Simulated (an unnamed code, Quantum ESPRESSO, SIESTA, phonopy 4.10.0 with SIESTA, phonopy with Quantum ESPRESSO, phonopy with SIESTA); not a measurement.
# BAs (F-43m): what a setting does to phonons from forces, part 2 of 2

Aim: how the phonons of BAs (F-43m) from displaced cells move with one setting.

Quantum ESPRESSO 7.5; DFT PBE, scalar-relativistic, plane waves, JTH PAW pseudopotentials (first level; the others are named where they enter).

So far, highest optical zone-centre mode (no LO-TO term) (cm⁻¹): step 5 (from forces to phonons, Quantum ESPRESSO PBE (own cell)) 677; step 7 (force constants by phonopy, energy shift 0.001 Ry) 693.

## (10) Force constants by phonopy, energy shift 0.005 Ry

Level of this step: DFT PBE, numerical atomic orbitals (DZP), PseudoDojo norm-conserving pseudopotentials converted to PSML (phonopy 4.10.0 with SIESTA).

Input file phonons.py:

```python
import numpy as np
import phonopy

ph = phonopy.load('phonopy_disp.yaml', produce_fc=False, is_nac=False)
f = np.load('forces.npy')
ph.forces = f - f.mean(axis=1, keepdims=True)
ph.produce_force_constants()
ph.symmetrize_force_constants()
ph.run_qpoints([[0, 0, 0]])
print('THz', np.round(ph.qpoints.frequencies[0], 3))
ph.set_irreps([0, 0, 0], degeneracy_tolerance=0.05)
ph.show_irreps()
```

The run is started by

```
$ python phonons.py
```

Output:

```text
THz [-0.     0.     0.    20.645 20.645 20.645]

-------------------------------
  Irreducible representations
-------------------------------
q-point: [0. 0. 0.]
Point group: -43m
Point group at q-point: -43m

Original rotation matrices:

     1         2         3         4         5         6
 --------  --------  --------  --------  --------  --------
  1  0  0   0  1  0   0  0  1  -1 -1 -1  -1 -1 -1   1  0  0
  0  1  0   0  0  1  -1 -1 -1   1  0  0   0  0  1  -1 -1 -1
  0  0  1  -1 -1 -1   1  0  0   0  1  0   0  1  0   0  0  1

     7         8         9        10        11        12
 --------  --------  --------  --------  --------  --------
[...]
13        14        15        16        17        18
 --------  --------  --------  --------  --------  --------
[...]
19        20        21        22        23        24
[...]
Transformation matrix:

 0.000  0.500  0.500
-0.500 -0.500  0.000
 0.500  0.000  0.500

Rotation matrices after transformation matrix:

     E        S4        C2        S4        C2        sgd
[...]
C2        sgd       C3        sgd       C3        S4
[...]
C3        sgd       C3        S4        C3        S4
 --------  --------  --------  --------  --------  --------
[...]
C3        sgd       C3        sgd       C3        S4
 --------  --------  --------  --------  --------  --------
[...]
0  0  1   0  0 -1   0  0 -1   0  0  1   0  0 -1   0  0  1
 -1  0  0   0 -1  0   1  0  0   0  1  0  -1  0  0   0 -1  0

Character table:

  1 (  -0.000): T2
    ( 3,   0.0) ( 1, 180.0) ( 1, 180.0) ( 1, 180.0) ( 1, 180.0) ( 1,   0.0)
    ( 1, 180.0) ( 1,   0.0) ( 0,   0.0) ( 1,   0.0) ( 0,   0.0) ( 1, 180.0)
    ( 0,   0.0) ( 1,   0.0) ( 0,   0.0) ( 1, 180.0) ( 0,   0.0) ( 1, 180.0)
[...]
4 (  20.645): T2
[...]
( 0,   0.0) ( 1,   0.0) ( 0,   0.0) ( 1, 180.0) ( 0,   0.0) ( 1, 180.0)
    ( 0,   0.0) ( 1,   0.0) ( 0,   0.0) ( 1,   0.0) ( 0,   0.0) ( 1, 180.0)
```

The highest optical mode goes from 677 cm⁻¹ in the first run to 689 cm⁻¹ in the same cell.

## (11) Side by side: Quantum ESPRESSO PBE JTH PAW 40 (own cell) and SIESTA PBE DZP, shift 0.005 Ry

Worked out from the results:

```
root-mean-square difference : 12 cm⁻¹
largest difference          : 12 cm⁻¹
```

Optical modes, paired by symmetry label. Frequencies side by side, by row:

```csv
q (reciprocal lattice),mode,Quantum ESPRESSO PBE JTH PAW 40 (own cell) (cm⁻¹),"SIESTA PBE DZP, shift 0.005 Ry (cm⁻¹)"
0 0 0,4,676.6,688.6
0 0 0,5,676.6,688.6
0 0 0,6,676.6,688.6
```

The largest difference on the solved modes is 12.0 cm⁻¹, 1.8 % of the first level's highest frequency, on a mode that goes from 677 to 689 cm⁻¹.

## (12) Forces on displaced atoms, energy shift 0.01 Ry

Input file forces.py:

```python
import os
import numpy as np
from ase.io import read, write
from ase.units import Rydberg
from ase.calculators.siesta import Siesta
from ase.calculators.siesta.parameters import Species
from glob import glob

def calculator(label):
    return Siesta(label='siesta', directory=label, command='mpirun -n 4 siesta < PREFIX.fdf > PREFIX.out', xc='PBE', basis_set='DZP',
                  energy_shift=0.01 * Rydberg, mesh_cutoff=800 * Rydberg, spin='non-polarized', pseudo_path=os.path.abspath('pseudo'), symlink_pseudos=True,
                  species=[Species(symbol=e, basis_set='DZP', pseudopotential=e + '.psml') for e in ['B', 'As']],
                  fdf_arguments={'kgrid.MonkhorstPack': ['8 0 0 0.0', '0 8 0 0.0', '0 0 8 0.0'], 'SCF.DM.Tolerance': 1e-6, 'MaxSCFIterations': 200, 'SCF.MustConverge': True,
                                 'ElectronicTemperature': '0.01 eV', 'SCF.Mixer.Weight': 0.2, 'SCF.Mixer.History': 8, 'Diag.ParallelOverK': True,
                                 'Grid.CellSampling': ['0.5 0.5 0.0', '0.5 0.0 0.5', '0.0 0.5 0.5']})

forces = []
for name in sorted(glob('POSCAR-*')):
    atoms = read(name, format='vasp')
    atoms.calc = calculator(name.replace('POSCAR', 'disp'))
    forces.append(atoms.get_forces())
    print(name, 'energy', round(atoms.get_potential_energy(), 6), 'eV  largest force', round(float(abs(forces[-1]).max()), 5), 'eV/A', flush=True)
np.save('forces.npy', np.array(forces))
```

Input file POSCAR:

```
B  As
 1.0000000000000000
     0.0000000000000000    2.4040569999999999    2.4040569999999999
     2.4040569999999999    0.0000000000000000    2.4040569999999999
     2.4040569999999999    2.4040569999999994    0.0000000000000000
 B   As 
   1   1
Direct
  0.0000000000000000  0.0000000000000000 -0.0000000000000000
  0.2500000000000001  0.2500000000000000  0.2500000000000000
```

Input file displace.py:

```python
import phonopy
from phonopy.interface.calculator import read_crystal_structure, write_supercells_with_displacements

cell, info = read_crystal_structure('POSCAR', interface_mode='vasp')
ph = phonopy.Phonopy(cell, supercell_matrix=[1, 1, 1], primitive_matrix='P')
ph.generate_displacements(distance=0.02)
write_supercells_with_displacements('vasp', ph.supercell, ph.supercells_with_displacements)
ph.save('phonopy_disp.yaml')
print(len(ph.supercells_with_displacements), 'displaced supercells of', len(ph.supercell), 'atoms')
```

The run is started by

```
$ python displace.py
$ python forces.py
```

Output:

```text
POSCAR-001 energy -2964.960455 eV  largest force 0.22869 eV/A
POSCAR-002 energy -2964.96047 eV  largest force 0.2282 eV/A
```

The largest force component is 0.23 eV/Å.

## (13) Force constants by phonopy, energy shift 0.01 Ry

phonons.py is that of step 10.

The run is started by

```
$ python phonons.py
```

Output:

```text
THz [-0.     0.     0.    20.436 20.436 20.436]

-------------------------------
  Irreducible representations
-------------------------------
q-point: [0. 0. 0.]
Point group: -43m
Point group at q-point: -43m

Original rotation matrices:

     1         2         3         4         5         6
 --------  --------  --------  --------  --------  --------
  1  0  0   0  1  0   0  0  1  -1 -1 -1  -1 -1 -1   1  0  0
  0  1  0   0  0  1  -1 -1 -1   1  0  0   0  0  1  -1 -1 -1
  0  0  1  -1 -1 -1   1  0  0   0  1  0   0  1  0   0  0  1

     7         8         9        10        11        12
 --------  --------  --------  --------  --------  --------
[...]
13        14        15        16        17        18
 --------  --------  --------  --------  --------  --------
[...]
19        20        21        22        23        24
[...]
Transformation matrix:

 0.000  0.500  0.500
-0.500 -0.500  0.000
 0.500  0.000  0.500

Rotation matrices after transformation matrix:

     E        S4        C2        S4        C2        sgd
[...]
C2        sgd       C3        sgd       C3        S4
[...]
C3        sgd       C3        S4        C3        S4
 --------  --------  --------  --------  --------  --------
[...]
C3        sgd       C3        sgd       C3        S4
 --------  --------  --------  --------  --------  --------
[...]
0  0  1   0  0 -1   0  0 -1   0  0  1   0  0 -1   0  0  1
 -1  0  0   0 -1  0   1  0  0   0  1  0  -1  0  0   0 -1  0

Character table:

  1 (  -0.000): T2
    ( 3,   0.0) ( 1, 180.0) ( 1, 180.0) ( 1, 180.0) ( 1, 180.0) ( 1,   0.0)
    ( 1, 180.0) ( 1,   0.0) ( 0,   0.0) ( 1,   0.0) ( 0,   0.0) ( 1, 180.0)
    ( 0,   0.0) ( 1,   0.0) ( 0,   0.0) ( 1, 180.0) ( 0,   0.0) ( 1, 180.0)
[...]
4 (  20.436): T2
[...]
( 0,   0.0) ( 1,   0.0) ( 0,   0.0) ( 1, 180.0) ( 0,   0.0) ( 1, 180.0)
    ( 0,   0.0) ( 1,   0.0) ( 0,   0.0) ( 1,   0.0) ( 0,   0.0) ( 1, 180.0)
```

The highest optical mode goes from 677 cm⁻¹ in the first run to 682 cm⁻¹ in the same cell.

## (14) Side by side: Quantum ESPRESSO PBE JTH PAW 40 (own cell) and SIESTA PBE DZP, shift 0.01 Ry

Worked out from the results:

| Quantity | Value |
| --- | --- |
| root-mean-square difference | 5.04 cm⁻¹ |
| largest difference | 5.04 cm⁻¹ |

Optical modes, paired by symmetry label. Frequencies side by side, by row:

```csv
q (reciprocal lattice),mode,Quantum ESPRESSO PBE JTH PAW 40 (own cell) (cm⁻¹),"SIESTA PBE DZP, shift 0.01 Ry (cm⁻¹)"
0 0 0,4,676.6,681.7
0 0 0,5,676.6,681.7
0 0 0,6,676.6,681.7
```

The largest difference on the solved modes is 5.0 cm⁻¹, 0.74 % of the first level's highest frequency, on a mode that goes from 677 to 682 cm⁻¹.

## (15) Forces on displaced atoms, energy shift 0.02 Ry

Changes to forces.py since step 12:

```diff
@@ -10,3 +10,3 @@
     return Siesta(label='siesta', directory=label, command='mpirun -n 4 siesta < PREFIX.fdf > PREFIX.out', xc='PBE', basis_set='DZP',
-                  energy_shift=0.01 * Rydberg, mesh_cutoff=800 * Rydberg, spin='non-polarized', pseudo_path=os.path.abspath('pseudo'), symlink_pseudos=True,
+                  energy_shift=0.02 * Rydberg, mesh_cutoff=800 * Rydberg, spin='non-polarized', pseudo_path=os.path.abspath('pseudo'), symlink_pseudos=True,
                   species=[Species(symbol=e, basis_set='DZP', pseudopotential=e + '.psml') for e in ['B', 'As']],
```

POSCAR is that of step 12.

displace.py is that of step 12.

The run is started by

```
$ python displace.py
$ python forces.py
```

Output:

```text
POSCAR-001 energy -2963.926975 eV  largest force 0.21957 eV/A
POSCAR-002 energy -2963.926982 eV  largest force 0.2195 eV/A
```

The largest force component is 0.22 eV/Å.

## (16) Force constants by phonopy, energy shift 0.02 Ry

phonons.py is that of step 13.

The run is started by

```
$ python phonons.py
```

Output:

```text
THz [-0.     0.     0.    20.035 20.035 20.035]

-------------------------------
  Irreducible representations
-------------------------------
q-point: [0. 0. 0.]
Point group: -43m
Point group at q-point: -43m

Original rotation matrices:

     1         2         3         4         5         6
 --------  --------  --------  --------  --------  --------
  1  0  0   0  1  0   0  0  1  -1 -1 -1  -1 -1 -1   1  0  0
  0  1  0   0  0  1  -1 -1 -1   1  0  0   0  0  1  -1 -1 -1
  0  0  1  -1 -1 -1   1  0  0   0  1  0   0  1  0   0  0  1

     7         8         9        10        11        12
 --------  --------  --------  --------  --------  --------
[...]
13        14        15        16        17        18
 --------  --------  --------  --------  --------  --------
[...]
19        20        21        22        23        24
[...]
Transformation matrix:

 0.000  0.500  0.500
-0.500 -0.500  0.000
 0.500  0.000  0.500

Rotation matrices after transformation matrix:

     E        S4        C2        S4        C2        sgd
[...]
C2        sgd       C3        sgd       C3        S4
[...]
C3        sgd       C3        S4        C3        S4
 --------  --------  --------  --------  --------  --------
[...]
C3        sgd       C3        sgd       C3        S4
 --------  --------  --------  --------  --------  --------
[...]
0  0  1   0  0 -1   0  0 -1   0  0  1   0  0 -1   0  0  1
 -1  0  0   0 -1  0   1  0  0   0  1  0  -1  0  0   0 -1  0

Character table:

  1 (  -0.000): T2
    ( 3,   0.0) ( 1, 180.0) ( 1, 180.0) ( 1, 180.0) ( 1, 180.0) ( 1,   0.0)
    ( 1, 180.0) ( 1,   0.0) ( 0,   0.0) ( 1,   0.0) ( 0,   0.0) ( 1, 180.0)
    ( 0,   0.0) ( 1,   0.0) ( 0,   0.0) ( 1, 180.0) ( 0,   0.0) ( 1, 180.0)
[...]
4 (  20.035): T2
[...]
( 0,   0.0) ( 1,   0.0) ( 0,   0.0) ( 1, 180.0) ( 0,   0.0) ( 1, 180.0)
    ( 0,   0.0) ( 1,   0.0) ( 0,   0.0) ( 1,   0.0) ( 0,   0.0) ( 1, 180.0)
```

The highest optical mode goes from 677 cm⁻¹ in the first run to 668 cm⁻¹ in the same cell.

## (17) The two compared: Quantum ESPRESSO PBE JTH PAW 40 (own cell) and SIESTA PBE DZP, shift 0.02 Ry

Numbers from this step:

* root-mean-square difference: 8.33 cm⁻¹
* largest difference: 8.33 cm⁻¹

Optical modes, paired by symmetry label. Frequencies side by side, by row:

```csv
q (reciprocal lattice),mode,Quantum ESPRESSO PBE JTH PAW 40 (own cell) (cm⁻¹),"SIESTA PBE DZP, shift 0.02 Ry (cm⁻¹)"
0 0 0,4,676.6,668.3
0 0 0,5,676.6,668.3
0 0 0,6,676.6,668.3
```

The largest difference on the solved modes is 8.3 cm⁻¹, 1.2 % of the first level's highest frequency, on a mode that goes from 677 to 668 cm⁻¹.

## (18) Forces on displaced atoms, energy shift 0.05 Ry

Changes to forces.py since step 15:

```diff
@@ -10,3 +10,3 @@
     return Siesta(label='siesta', directory=label, command='mpirun -n 4 siesta < PREFIX.fdf > PREFIX.out', xc='PBE', basis_set='DZP',
-                  energy_shift=0.02 * Rydberg, mesh_cutoff=800 * Rydberg, spin='non-polarized', pseudo_path=os.path.abspath('pseudo'), symlink_pseudos=True,
+                  energy_shift=0.05 * Rydberg, mesh_cutoff=800 * Rydberg, spin='non-polarized', pseudo_path=os.path.abspath('pseudo'), symlink_pseudos=True,
                   species=[Species(symbol=e, basis_set='DZP', pseudopotential=e + '.psml') for e in ['B', 'As']],
```

POSCAR is that of step 15.

displace.py is that of step 15.

The run is started by

```
$ python displace.py
$ python forces.py
```

Output:

```text
POSCAR-001 energy -2960.634538 eV  largest force 0.22768 eV/A
POSCAR-002 energy -2960.634623 eV  largest force 0.22669 eV/A
```

The largest force component is 0.23 eV/Å.

## (19) From forces to phonons, energy shift 0.05 Ry

phonons.py is that of step 16.

The run is started by

```
$ python phonons.py
```

Output:

```text
THz [-0.    0.    0.   20.37 20.37 20.37]

-------------------------------
  Irreducible representations
-------------------------------
q-point: [0. 0. 0.]
Point group: -43m
Point group at q-point: -43m

Original rotation matrices:

     1         2         3         4         5         6
 --------  --------  --------  --------  --------  --------
  1  0  0   0  1  0   0  0  1  -1 -1 -1  -1 -1 -1   1  0  0
  0  1  0   0  0  1  -1 -1 -1   1  0  0   0  0  1  -1 -1 -1
  0  0  1  -1 -1 -1   1  0  0   0  1  0   0  1  0   0  0  1

     7         8         9        10        11        12
 --------  --------  --------  --------  --------  --------
[...]
13        14        15        16        17        18
 --------  --------  --------  --------  --------  --------
[...]
19        20        21        22        23        24
[...]
Transformation matrix:

 0.000  0.500  0.500
-0.500 -0.500  0.000
 0.500  0.000  0.500

Rotation matrices after transformation matrix:

     E        S4        C2        S4        C2        sgd
[...]
C2        sgd       C3        sgd       C3        S4
[...]
C3        sgd       C3        S4        C3        S4
 --------  --------  --------  --------  --------  --------
[...]
C3        sgd       C3        sgd       C3        S4
 --------  --------  --------  --------  --------  --------
[...]
0  0  1   0  0 -1   0  0 -1   0  0  1   0  0 -1   0  0  1
 -1  0  0   0 -1  0   1  0  0   0  1  0  -1  0  0   0 -1  0

Character table:

  1 (  -0.000): T2
    ( 3,   0.0) ( 1, 180.0) ( 1, 180.0) ( 1, 180.0) ( 1, 180.0) ( 1,   0.0)
    ( 1, 180.0) ( 1,   0.0) ( 0,   0.0) ( 1,   0.0) ( 0,   0.0) ( 1, 180.0)
    ( 0,   0.0) ( 1,   0.0) ( 0,   0.0) ( 1, 180.0) ( 0,   0.0) ( 1, 180.0)
[...]
4 (  20.370): T2
[...]
( 0,   0.0) ( 1,   0.0) ( 0,   0.0) ( 1, 180.0) ( 0,   0.0) ( 1, 180.0)
    ( 0,   0.0) ( 1,   0.0) ( 0,   0.0) ( 1,   0.0) ( 0,   0.0) ( 1, 180.0)
```

The highest optical mode goes from 676.6 cm⁻¹ in the first run to 679.5 cm⁻¹ in the same cell.

## (20) Side by side: Quantum ESPRESSO PBE JTH PAW 40 (own cell) and SIESTA PBE DZP, shift 0.05 Ry

Modes are paired by rank here, not by symmetry.

Numbers from this step:

| Property | Result |
| --- | --- |
| root-mean-square difference | 2.84 cm⁻¹ |
| largest difference | 2.84 cm⁻¹ |

Mode numbers are those of the first run; the acoustic modes at Γ are left out. Frequencies side by side, by row:

```csv
q (reciprocal lattice),mode,Quantum ESPRESSO PBE JTH PAW 40 (own cell) (cm⁻¹),"SIESTA PBE DZP, shift 0.05 Ry (cm⁻¹)"
0 0 0,4,676.6,679.5
0 0 0,5,676.6,679.5
0 0 0,6,676.6,679.5
```

The largest difference on the solved modes is 2.8 cm⁻¹, 0.42 % of the first level's highest frequency.

## (21) The ladder

Results are set side by side.

Optical modes at the zone centre, no LO-TO term. Levels:

```csv
level,volume (Å³/atom),highest (cm⁻¹),median (cm⁻¹),lowest optical (cm⁻¹),imaginary modes
Quantum ESPRESSO PBE JTH PAW 40 (own cell),13.89,676.6,676.6,676.6,0
"SIESTA PBE DZP, shift 0.001 Ry",13.89,693.3,693.3,693.3,0
"SIESTA PBE DZP, shift 0.005 Ry",13.89,688.6,688.6,688.6,0
"SIESTA PBE DZP, shift 0.01 Ry",13.89,681.7,681.7,681.7,0
"SIESTA PBE DZP, shift 0.02 Ry",13.89,668.3,668.3,668.3,0
"SIESTA PBE DZP, shift 0.05 Ry",13.89,679.5,679.5,679.5,0
```

The highest mode spans 668.3 to 693.3 cm⁻¹ over the rows.

## (22) Results

```
space group after relaxation                                                : F-43m
highest and lowest optical mode, Quantum ESPRESSO PBE JTH PAW 40 (own cell) : 677 and 677 cm⁻¹
highest and lowest optical mode, SIESTA PBE DZP, shift 0.001 Ry             : 693 and 693 cm⁻¹
highest and lowest optical mode, SIESTA PBE DZP, shift 0.005 Ry             : 689 and 689 cm⁻¹
highest and lowest optical mode, SIESTA PBE DZP, shift 0.01 Ry              : 682 and 682 cm⁻¹
highest and lowest optical mode, SIESTA PBE DZP, shift 0.02 Ry              : 668 and 668 cm⁻¹
highest and lowest optical mode, SIESTA PBE DZP, shift 0.05 Ry              : 680 and 680 cm⁻¹
highest optical zone-centre mode (no LO-TO term) (first level)              : 676.6 cm⁻¹
```

What this shows: Beside shift 0.001 Ry, shift 0.005 Ry holds all modes within the tolerance of 7 cm⁻¹, while shift 0.02 Ry moves one by 25.0 cm⁻¹. Against the plane-wave reference shift 0.001 Ry misses by 2.5 % of its highest frequency (root mean square), an offset that the series doesn't resolve (program, basis, potentials); shift 0.05 Ry comes nearer, at 0.42 %. With Quantum ESPRESSO PBE the optical modes of BAs at the zone centre lie at 677 cm⁻¹, so it is stable at Γ. Without the LO-TO term the highest polar mode is the transverse one. No row of the table has an imaginary mode at the zone centre; other wavevectors were not solved. All members share one cell. These are harmonic frequencies at zero temperature: anharmonic shifts and linewidths and thermal expansion are left out.

[Host names and launcher messages were left out of these logs when they were recorded.]

[Logs are printed without paths, hosts, clocks, repeated set-up lines and the standing remarks that a program may print on its own settings, such as how far it seeks lower states.]

[Hosts, paths, dates, database ids (printed as entryN), source tags and the programs' standing remarks are cut or masked in the printed files.]
